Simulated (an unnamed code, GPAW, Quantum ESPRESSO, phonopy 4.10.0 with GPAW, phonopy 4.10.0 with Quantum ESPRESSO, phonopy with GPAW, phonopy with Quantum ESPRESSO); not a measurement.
**TaC (Fm-3m): converging finite-displacement phonons**

Aim: how the phonons of TaC (Fm-3m) from displaced cells move with one setting.

Method: DFT LDA, plane waves, GBRV ultrasoft pseudopotentials (first level), in Quantum ESPRESSO 7.5.

The database entry behind the starting cell differs from later determinations by our own check (0.1 to 0.3 % short, probably kX units), so it need not match the best structure at ambient conditions.

**1. The starting structure**

It takes space group Fm-3m (No. 225, cubic). Conventional cell: a = 4.446 Å, b = 4.446 Å, c = 4.446 Å, α = 90.00°, β = 90.00°, γ = 90.00°. Nearest to Ta lie 6 C at 2.22 Å. Nearest to C lie 6 Ta at 2.22 Å. Farther neighbours are not listed.

**2. A probe with smearing**

A cheap run with smearing and empty bands tells whether the crystal has a gap, which sets the smearing width and the k meshes later on.

This step: DFT LDA, scalar-relativistic, plane waves, PAW; PAW set soft_1 (unnamed code).

Input file input.yaml:

```yaml
crystal:
  lattice:
    - [0.0, 2.223, 2.223]
    - [2.223, 0.0, 2.223]
    - [2.223, 2.223, 0.0]
  atoms:
    - { symbol: Ta, position: [0.0, 0.0, 0.0] }
    - { symbol: C, position: [0.5, 0.5, 0.5] }
kpoints:
  mp_grid: { grid: [8, 8, 8] }
hamiltonian:
  xc: lda
  pseudopotentials: { kind: paw, paw: { folder: soft_1 }, xc_functional: pbe }
scf:
  occupations: { method: gaussian, width: 0.1 }
output:
  forces: true
  stress: true
  eigenvalues: true
```

On the command line:

```sh
$ dft run input.yaml --threads 4 --pin off --max-ram 9216MiB --backend cpu --events-out ev --progress --plain --runs-dir out
```

Numbers of over 12 decimals in the logs are rounded to 6 here.

What it wrote:

```text
Engine: dft, aarch64-unknown-linux-gnu
Pseudopotentials: kind: paw
Pseudopotential: Ta, paw, valence charge 13, recommended cutoff 420 eV (normal), soft_1/Ta.paw
Pseudopotential: C, paw, valence charge 4, recommended cutoff 420 eV (normal), soft_1/C.paw
Functional definition: SPW92
  exchange = slater_x
  correlation = pw_c
Crystal: 2 atoms, lattice volume = 21.971 Å³
Basis set: ecut = 420 eV, 411 PW (Γ)
Bands: 13, of which v1, the nominal top of the filled ones, is band 9 counted from 1 (8 counted from 0)
Symmetry: 48 space group operations
Space group: Fm-3m (ITA 225), of the structure as read, at distance tolerance 2.8e-5 Å
k-points: 29 of 512
Non-local potential: Ta, projectors of the file, l = 0: 3, l = 1: 2, l = 2: 2, l = 3: 1
Non-local potential: C, projectors of the file, l = 0: 2, l = 1: 2, l = 2: 1
PAW form: soft (Blöchl's): semilocal exchange-correlation on the pseudo side does not see the compensation charge
[...]
E_ewald      = -1557.098026
  E_core_change = 0.321830  (= ΣΔE_core)
  E_smearing   = -0.005347  (= −TS)
  E_closure    = -0.000000  (closes the sum)
  Σ components = -9927.716418   (vs F -9927.716418, Δ=0.00e0)
--- Forces (eV/Å), atoms counted from 1 ---
  atom   1  Ta    -0.00000000     0.00000000     0.00000000
  atom   2  C      0.00000000     0.00000000     0.00000000
  max |Σ_I F_I| component: 1.12e-30 eV/Å
--- Stress (GPa, compression-positive) ---
       -7.410239       0.000000      -0.000000
        0.000000      -7.410239       0.000000
        0.000000      -0.000000      -7.410239
  P = ⅓ Tr σ = -7.4102 GPa (-74.102 kbar)
--- Band table (eV; the first three rows and the last of 29) ---
  k-point 0: bands = [... 5 lower, 18.3154, 18.3154, 18.3154, 19.2253, 19.2253, 19.2253, 20.3312, 20.3312]
  k-point 1: bands = [... 5 lower, 16.7202, 17.2191, 17.2191, 18.9884, 18.9884, 19.9957, 22.5327, 22.5327]
  k-point 2: bands = [... 5 lower, 14.4885, 15.5797, 15.5797, 20.0884, 20.0884, 20.7278, 25.4854, 25.4854]
  k-point 28: bands = [... 5 lower, 14.3919, 14.7373, 14.7373, 21.2994, 21.2994, 23.7915, 24.6687, 26.1845]
[key lines of the parts left out:]
SCF converged after 7 iterations
Free energy (F): -9927.716418 eV
Fermi energy:    19.883921 eV
```

It took 0.45 s on 4 threads of Arm Neoverse V1, shared host; peak memory 0.26 GiB; 1.1 s of CPU time.

Worked out from the results:

* pressure: -7.410 GPa
* volume per atom: 10.99 Å³
* gap on the k-mesh: 0 eV

No gap opens on this mesh, so smearing is kept; the start stands at -7.4 GPa.

**3. The level's own cell, Quantum ESPRESSO LDA**

A level has its own equilibrium cell, which is sought here; levels that aren't relaxed below take the first one's cell. Plane waves with GBRV ultrasoft potentials: the basis doesn't move with the atoms and converges with the cutoff.

This step: DFT LDA, plane waves, GBRV ultrasoft pseudopotentials (Quantum ESPRESSO 7.5).

Input file relax.py:

```python
import os
import numpy as np
from ase.io import read, write
from ase.calculators.espresso import Espresso, EspressoProfile
from ase.constraints import FixSymmetry
from ase.optimize import BFGS
from ase.filters import FrechetCellFilter

def calculator(label):
    return Espresso(profile=EspressoProfile(command='mpirun -n 4 pw.x -nk 4', pseudo_dir=os.path.abspath('pseudo')), directory=label,
                    pseudopotentials={'Ta': 'Ta.upf', 'C': 'C.upf'}, kpts=(16, 16, 16),
                    input_data=dict(ecutwfc=61.0, ecutrho=366.0, occupations='smearing', smearing='fd', degauss=0.00735, conv_thr=1e-10,
                                    mixing_beta=0.7, electron_maxstep=200, tprnfor=True, tstress=True))

atoms = read('POSCAR')
atoms.set_constraint(FixSymmetry(atoms, symprec=1e-3))
atoms.calc = calculator('relax')
opt = BFGS(FrechetCellFilter(atoms), trajectory='relax.traj')
if not opt.run(fmax=0.002, steps=80):
    raise RuntimeError('relaxation not converged')
print('cell', atoms.cell.cellpar().round(4), 'volume per atom', round(atoms.get_volume() / len(atoms), 4))
```

Input file POSCAR:

```
Ta C 
 1.0000000000000000
     0.0000000000000000    2.2229999999999999    2.2229999999999999
     2.2229999999999999    0.0000000000000000    2.2229999999999999
     2.2229999999999999    2.2229999999999999    0.0000000000000000
 Ta  C  
   1   1
Direct
  0.0000000000000000  0.0000000000000000 -0.0000000000000000
  0.5000000000000000  0.5000000000000000  0.5000000000000000
```

On the command line:

```sh
$ python relax.py
```

What it wrote:

```text
[clock times left out]
Step          Energy          fmax
BFGS:    0    -2089.176850        0.496866
BFGS:    1    -2089.184659        0.249250
BFGS:    2    -2089.187093        0.006013
BFGS:    3    -2089.187099        0.000079
cell [ 3.1218  3.1218  3.1218 60.     60.     60.    ] volume per atom 10.756
```

Relaxation path:

```
step  energy less that of the first step (eV)  volume (Å³)
   1                                   0.0000        21.97
   2                                  -0.0078        21.74
   3                                  -0.0102        21.51
   4                                  -0.0102        21.51
```

```
conventional cell, symmetrised  before  after  change
                         a (Å)   4.446  4.415  -0.7 %
                         b (Å)   4.446  4.415  -0.7 %
                         c (Å)   4.446  4.415  -0.7 %
              volume (Å³/atom)   10.99  10.76  -2.1 %
```

The relaxed structure:

```
Ta C
1.0
     0.00000    2.20741    2.20741
     2.20741    0.00000    2.20741
     2.20741    2.20741    0.00000
Ta C
1 1
Cartesian
  0.0000 0.0000 0.0000
  2.2074 2.2074 2.2074
```

Numbers from this step:

* volume per atom: 10.76 Å³

The cutoff is raised for this step, since the stress converges more slowly than the forces and a low one would shrink the cell.

**4. Displaced cells, Quantum ESPRESSO LDA (own cell)**

At the zone centre all cells move alike, so single atoms of the unit cell are moved, by 0.02 Å along the few directions that symmetry leaves unlike. A plane-wave run of another program serves as the yardstick of the series.

Input file forces.py:

```python
import os
import numpy as np
from ase.io import read, write
from ase.calculators.espresso import Espresso, EspressoProfile
from glob import glob

def calculator(label):
    return Espresso(profile=EspressoProfile(command='mpirun -n 4 pw.x -nk 4', pseudo_dir=os.path.abspath('pseudo')), directory=label,
                    pseudopotentials={'Ta': 'Ta.upf', 'C': 'C.upf'}, kpts=(16, 16, 16),
                    input_data=dict(ecutwfc=45.0, ecutrho=270.0, occupations='smearing', smearing='fd', degauss=0.00735, conv_thr=1e-10,
                                    mixing_beta=0.7, electron_maxstep=200, tprnfor=True, tstress=False))

forces = []
for name in sorted(glob('POSCAR-*')):
    atoms = read(name, format='vasp')
    atoms.calc = calculator(name.replace('POSCAR', 'disp'))
    forces.append(atoms.get_forces())
    print(name, 'energy', round(atoms.get_potential_energy(), 6), 'eV  largest force', round(float(abs(forces[-1]).max()), 5), 'eV/A', flush=True)
np.save('forces.npy', np.array(forces))
```

Input file POSCAR:

```
Ta C 
 1.0000000000000000
     0.0000000000000000    2.2074108999999988    2.2074108999999988
     2.2074108999999993    0.0000000000000000    2.2074108999999993
     2.2074108999999993    2.2074108999999988    0.0000000000000000
 Ta  C  
   1   1
Direct
  0.0000000000000000  0.0000000000000000 -0.0000000000000000
  0.5000000000000000  0.5000000000000000  0.5000000000000000
```

Input file displace.py:

```python
import phonopy
from phonopy.interface.calculator import read_crystal_structure, write_supercells_with_displacements

cell, info = read_crystal_structure('POSCAR', interface_mode='vasp')
ph = phonopy.Phonopy(cell, supercell_matrix=[1, 1, 1], primitive_matrix='P')
ph.generate_displacements(distance=0.02)
write_supercells_with_displacements('vasp', ph.supercell, ph.supercells_with_displacements)
ph.save('phonopy_disp.yaml')
print(len(ph.supercells_with_displacements), 'displaced supercells of', len(ph.supercell), 'atoms')
```

On the command line:

```sh
$ python displace.py
$ python forces.py
```

What it wrote:

```text
POSCAR-001 energy -2089.167912 eV  largest force 0.19259 eV/A
POSCAR-002 energy -2089.1679 eV  largest force 0.19257 eV/A
```

The largest force component is 0.19 eV/Å. The forces are taken at 45 Ry, well under the cutoff of the relaxation, so they carry a larger basis error.

**5. Force constants by phonopy, Quantum ESPRESSO LDA (own cell)**

Forces over shifts give the constants, symmetry fills in the rest, and the drift of the forces is removed so that the acoustic modes vanish at Γ.

Input file phonons.py:

```python
import numpy as np
import phonopy

ph = phonopy.load('phonopy_disp.yaml', produce_fc=False, is_nac=False)
f = np.load('forces.npy')
ph.forces = f - f.mean(axis=1, keepdims=True)
ph.produce_force_constants()
ph.symmetrize_force_constants()
ph.run_qpoints([[0, 0, 0]])
print('THz', np.round(ph.qpoints.frequencies[0], 3))
ph.set_irreps([0, 0, 0], degeneracy_tolerance=0.05)
ph.show_irreps()
```

On the command line:

```sh
$ python phonons.py
```

What it wrote:

```text
THz [-0.    0.    0.   17.19 17.19 17.19]

-------------------------------
  Irreducible representations
-------------------------------
q-point: [0. 0. 0.]
Point group: m-3m
Point group at q-point: m-3m

Original rotation matrices:

     1         2         3         4         5         6
 --------  --------  --------  --------  --------  --------
  1  0  0  -1  0  0   1  1  1  -1 -1 -1   0  1  0   0 -1  0
  0  1  0   0 -1  0   0  0 -1   0  0  1   1  0  0  -1  0  0
  0  0  1   0  0 -1  -1  0  0   1  0  0  -1 -1 -1   1  1  1

     7         8         9        10        11        12
 --------  --------  --------  --------  --------  --------
  0  0 -1   0  0  1  -1 -1 -1   1  1  1   0 -1  0   0  1  0
  1  1  1  -1 -1 -1   0  0  1   0  0 -1  -1  0  0   1  0  0
  0 -1  0   0  1  0   0  1  0   0 -1  0   0  0 -1   0  0  1

    13        14        15        16        17        18
 --------  --------  --------  --------  --------  --------
  0  0  1   0  0 -1  -1  0  0   1  0  0   0  0  1   0  0 -1
 -1 -1 -1   1  1  1   0 -1  0   0  1  0   1  0  0  -1  0  0
  1  0  0  -1  0  0   1  1  1  -1 -1 -1   0  1  0   0 -1  0

    19        20        21        22        23        24
 --------  --------  --------  --------  --------  --------
 -1  0  0   1  0  0  -1 -1 -1   1  1  1   0 -1  0   0  1  0
  1  1  1  -1 -1 -1   0  1  0   0 -1  0   0  0 -1   0  0  1
  0  0 -1   0  0  1   1  0  0  -1  0  0   1  1  1  -1 -1 -1

    25        26        27        28        29        30
 --------  --------  --------  --------  --------  --------
  0  1  0   0 -1  0   0  0 -1   0  0  1   1  0  0  -1  0  0
 -1 -1 -1   1  1  1   0 -1  0   0  1  0   0  0  1   0  0 -1
  0  0  1   0  0 -1  -1  0  0   1  0  0  -1 -1 -1   1  1  1

    31        32        33        34        35        36
 --------  --------  --------  --------  --------  --------
  1  1  1  -1 -1 -1   0  1  0   0 -1  0   0  0 -1   0  0  1
[...]
37        38        39        40        41        42
 --------  --------  --------  --------  --------  --------
[...]
43        44        45        46        47        48
 --------  --------  --------  --------  --------  --------
[...]
Transformation matrix:

 0.000  0.500  0.500
 0.500  0.000  0.500
 0.500  0.500  0.000

Rotation matrices after transformation matrix:

     E         i        C4        S4       C4^2       sgh
 --------  --------  --------  --------  --------  --------
[...]
C4        S4       C4^2       sgh       C2        sgd
 --------  --------  --------  --------  --------  --------
[...]
C4^2       sgh       C2        sgd       C3        S6
 --------  --------  --------  --------  --------  --------
[...]
C2        sgd       C3        S6        C4        S4
 --------  --------  --------  --------  --------  --------
[...]
C3        S6        C2        sgd       C3        S6
 --------  --------  --------  --------  --------  --------
[...]
C4        S4        C3        S6        C4        S4
 --------  --------  --------  --------  --------  --------
[...]
0  1  0   0 -1  0   0  0  1   0  0 -1   0  0  1   0  0 -1
  1  0  0  -1  0  0   1  0  0  -1  0  0   0 -1  0   0  1  0

    C3        S6        C2        sgd       C3        S6
 --------  --------  --------  --------  --------  --------
  0 -1  0   0  1  0  -1  0  0   1  0  0   0 -1  0   0  1  0
  0  0  1   0  0 -1   0  0  1   0  0 -1   0  0 -1   0  0  1
 -1  0  0   1  0  0   0  1  0   0 -1  0   1  0  0  -1  0  0

    C2        sgd       C3        S6        C4        S4
 --------  --------  --------  --------  --------  --------
 -1  0  0   1  0  0   0  1  0   0 -1  0   1  0  0  -1  0  0
  0  0 -1   0  0  1   0  0 -1   0  0  1   0  0 -1   0  0  1
  0 -1  0   0  1  0  -1  0  0   1  0  0   0  1  0   0 -1  0

Character table:

  1 (  -0.000): T1u
    ( 3,   0.0) ( 3, 180.0) ( 1,   0.0) ( 1, 180.0) ( 1, 180.0) ( 1,   0.0)
    ( 1,   0.0) ( 1, 180.0) ( 1, 180.0) ( 1,   0.0) ( 1, 180.0) ( 1,   0.0)
    ( 1, 180.0) ( 1,   0.0) ( 1, 180.0) ( 1,   0.0) ( 0,   0.0) ( 0,   0.0)
    ( 1, 180.0) ( 1,   0.0) ( 0,   0.0) ( 0,   0.0) ( 1,   0.0) ( 1, 180.0)
    ( 0,   0.0) ( 0,   0.0) ( 1, 180.0) ( 1,   0.0) ( 0,   0.0) ( 0,   0.0)
    ( 1,   0.0) ( 1, 180.0) ( 0,   0.0) ( 0,   0.0) ( 1,   0.0) ( 1, 180.0)
    ( 0,   0.0) ( 0,   0.0) ( 1, 180.0) ( 1,   0.0) ( 0,   0.0) ( 0,   0.0)
    ( 1, 180.0) ( 1,   0.0) ( 0,   0.0) ( 0,   0.0) ( 1,   0.0) ( 1, 180.0)

  4 (  17.190): T1u
    ( 3,   0.0) ( 3, 180.0) ( 1,   0.0) ( 1, 180.0) ( 1, 180.0) ( 1,   0.0)
    ( 1,   0.0) ( 1, 180.0) ( 1, 180.0) ( 1,   0.0) ( 1, 180.0) ( 1,   0.0)
    ( 1, 180.0) ( 1,   0.0) ( 1, 180.0) ( 1,   0.0) ( 0,   0.0) ( 0,   0.0)
    ( 1, 180.0) ( 1,   0.0) ( 0,   0.0) ( 0,   0.0) ( 1,   0.0) ( 1, 180.0)
    ( 0,   0.0) ( 0,   0.0) ( 1, 180.0) ( 1,   0.0) ( 0,   0.0) ( 0,   0.0)
    ( 1,   0.0) ( 1, 180.0) ( 0,   0.0) ( 0,   0.0) ( 1,   0.0) ( 1, 180.0)
    ( 0,   0.0) ( 0,   0.0) ( 1, 180.0) ( 1,   0.0) ( 0,   0.0) ( 0,   0.0)
    ( 1, 180.0) ( 1,   0.0) ( 0,   0.0) ( 0,   0.0) ( 1,   0.0) ( 1, 180.0)
```

Worked out from the results:

| Quantity | Value |
| --- | --- |
| highest optical zone-centre mode (no LO-TO term) | 573.4 cm⁻¹ |
| lowest optical zone-centre mode | 573.4 cm⁻¹ |

No LO-TO term; unit eigenvectors of the mass-weighted matrix. The modes at Γ (shares of kinetic energy by element, %):

```
mode  frequency (cm⁻¹)  symmetry  Ta %  C %
   1               0.0       T1u    94    6
   2               0.0       T1u    94    6
   3               0.0       T1u    94    6
   4             573.4       T1u     6   94
   5             573.4       T1u     6   94
   6             573.4       T1u     6   94
```

Displacements in mode 4 (573.4 cm⁻¹), the largest set to 1:
```
Ta1  0.00 -0.06 -0.07
C2   0.00  0.86  1.00
```

The lowest optical mode at Γ lies at 573 cm⁻¹.

**6. Forces on displaced atoms, cutoff 800 eV**

The cutoff sets the plane-wave basis or, with atomic orbitals, the real-space grid on which the energy ripples as atoms move; second derivatives magnify both errors, so it is scanned. Plane waves don't move with the atoms and converge with the cutoff; the PAW setups add fixed atomic parts.

This step: DFT LDA, scalar-relativistic, plane waves, GPAW PAW setups (GPAW 26.7.0).

Input file forces.py:

```python
import os
import numpy as np
from ase.io import read, write
from gpaw import GPAW, PW, FermiDirac
from glob import glob
from ase.parallel import parprint, world

def calculator(label):
    return GPAW(mode=PW(800), xc='LDA', kpts={'size': (16, 16, 16), 'gamma': True}, occupations=FermiDirac(0.1),
                convergence={'forces': 1e-4, 'density': 1e-7}, maxiter=200, txt=label + '.txt')

forces = []
for name in sorted(glob('POSCAR-*')):
    atoms = read(name, format='vasp')
    atoms.calc = calculator(name.replace('POSCAR', 'disp'))
    forces.append(atoms.get_forces())
    parprint(name, 'energy', round(atoms.get_potential_energy(), 6), 'eV  largest force', round(float(abs(forces[-1]).max()), 5), 'eV/A', flush=True)
if world.rank == 0:
    np.save('forces.npy', np.array(forces))
```

POSCAR is that of step 4.

displace.py is that of step 4.

On the command line:

```sh
$ python displace.py
$ mpirun -n 4 gpaw python forces.py
```

What it wrote:

```text
POSCAR-001 energy -22.481498 eV  largest force 0.18674 eV/A
POSCAR-002 energy -22.481498 eV  largest force 0.18674 eV/A
```

The largest force component is 0.19 eV/Å.

**7. Force constants by phonopy, cutoff 800 eV**

phonons.py is that of step 5.

On the command line:

```sh
$ python phonons.py
```

What it wrote:

```text
THz [-0.     0.     0.    16.927 16.927 16.927]

-------------------------------
  Irreducible representations
-------------------------------
q-point: [0. 0. 0.]
Point group: m-3m
Point group at q-point: m-3m

Original rotation matrices:

     1         2         3         4         5         6
 --------  --------  --------  --------  --------  --------
  1  0  0  -1  0  0   1  1  1  -1 -1 -1   0  1  0   0 -1  0
  0  1  0   0 -1  0   0  0 -1   0  0  1   1  0  0  -1  0  0
  0  0  1   0  0 -1  -1  0  0   1  0  0  -1 -1 -1   1  1  1

     7         8         9        10        11        12
 --------  --------  --------  --------  --------  --------
[...]
13        14        15        16        17        18
 --------  --------  --------  --------  --------  --------
[...]
37        38        39        40        41        42
[...]
43        44        45        46        47        48
[...]
Transformation matrix:

 0.000  0.500  0.500
 0.500  0.000  0.500
 0.500  0.500  0.000

[...]
C4        S4       C4^2       sgh       C2        sgd
[...]
C4^2       sgh       C2        sgd       C3        S6
[...]
C2        sgd       C3        S6        C4        S4
[...]
C3        S6        C2        sgd       C3        S6
[...]
C4        S4        C3        S6        C4        S4
[...]
C3        S6        C2        sgd       C3        S6
 --------  --------  --------  --------  --------  --------
[...]
C2        sgd       C3        S6        C4        S4
 --------  --------  --------  --------  --------  --------
[...]
0  0 -1   0  0  1   0  0 -1   0  0  1   0  0 -1   0  0  1
  0 -1  0   0  1  0  -1  0  0   1  0  0   0  1  0   0 -1  0

Character table:

  1 (  -0.000): T1u
    ( 3,   0.0) ( 3, 180.0) ( 1,   0.0) ( 1, 180.0) ( 1, 180.0) ( 1,   0.0)
    ( 1,   0.0) ( 1, 180.0) ( 1, 180.0) ( 1,   0.0) ( 1, 180.0) ( 1,   0.0)
    ( 1, 180.0) ( 1,   0.0) ( 1, 180.0) ( 1,   0.0) ( 0,   0.0) ( 0,   0.0)
[...]
4 (  16.927): T1u
[...]
( 0,   0.0) ( 0,   0.0) ( 1, 180.0) ( 1,   0.0) ( 0,   0.0) ( 0,   0.0)
    ( 1, 180.0) ( 1,   0.0) ( 0,   0.0) ( 0,   0.0) ( 1,   0.0) ( 1, 180.0)
```

The highest optical mode goes from 573 cm⁻¹ in the first run to 565 cm⁻¹ in the same cell.

**8. The two compared: Quantum ESPRESSO LDA GBRV ultrasoft 45 (own cell) and GPAW LDA 800**

Both runs label their modes, so like is set beside like.

Worked out from the results:

```
root-mean-square difference : 8.76 cm⁻¹
largest difference          : 8.76 cm⁻¹
```

Optical modes, paired by symmetry label. Frequencies side by side, by row:

```
q (reciprocal lattice)  mode  Quantum ESPRESSO LDA GBRV ultrasoft 45 (own cell) (cm⁻¹)  GPAW LDA 800 (cm⁻¹)
                 0 0 0     4                                                     573.4                564.6
                 0 0 0     5                                                     573.4                564.6
                 0 0 0     6                                                     573.4                564.6
```

The largest difference on the solved modes is 8.8 cm⁻¹, 1.5 % of the first level's highest frequency, on a mode that goes from 573 to 565 cm⁻¹.

**9. Forces on displaced atoms, cutoff 200 eV**

forces.py: that of step 6 with these lines changed.

```diff
@@ -8,3 +8,3 @@
 def calculator(label):
-    return GPAW(mode=PW(800), xc='LDA', kpts={'size': (16, 16, 16), 'gamma': True}, occupations=FermiDirac(0.1),
+    return GPAW(mode=PW(200), xc='LDA', kpts={'size': (16, 16, 16), 'gamma': True}, occupations=FermiDirac(0.1),
                 convergence={'forces': 1e-4, 'density': 1e-7}, maxiter=200, txt=label + '.txt')
```

POSCAR is that of step 6.

displace.py is that of step 6.

On the command line:

```sh
$ python displace.py
$ mpirun -n 4 gpaw python forces.py
```

What it wrote:

```text
POSCAR-001 energy -18.889491 eV  largest force 0.21457 eV/A
POSCAR-002 energy -18.889491 eV  largest force 0.21458 eV/A
```

The largest force component is 0.21 eV/Å.

(Continued in part 2 of 2.)

[Host names and launcher messages were left out of these logs when they were recorded.]

[Logs are printed without paths, hosts, clocks, repeated set-up lines and the standing remarks that a program may print on its own settings, such as how far it seeks lower states.]

[Hosts, paths, dates, database ids (printed as entryN), source tags and the programs' standing remarks are cut or masked in the printed files.]
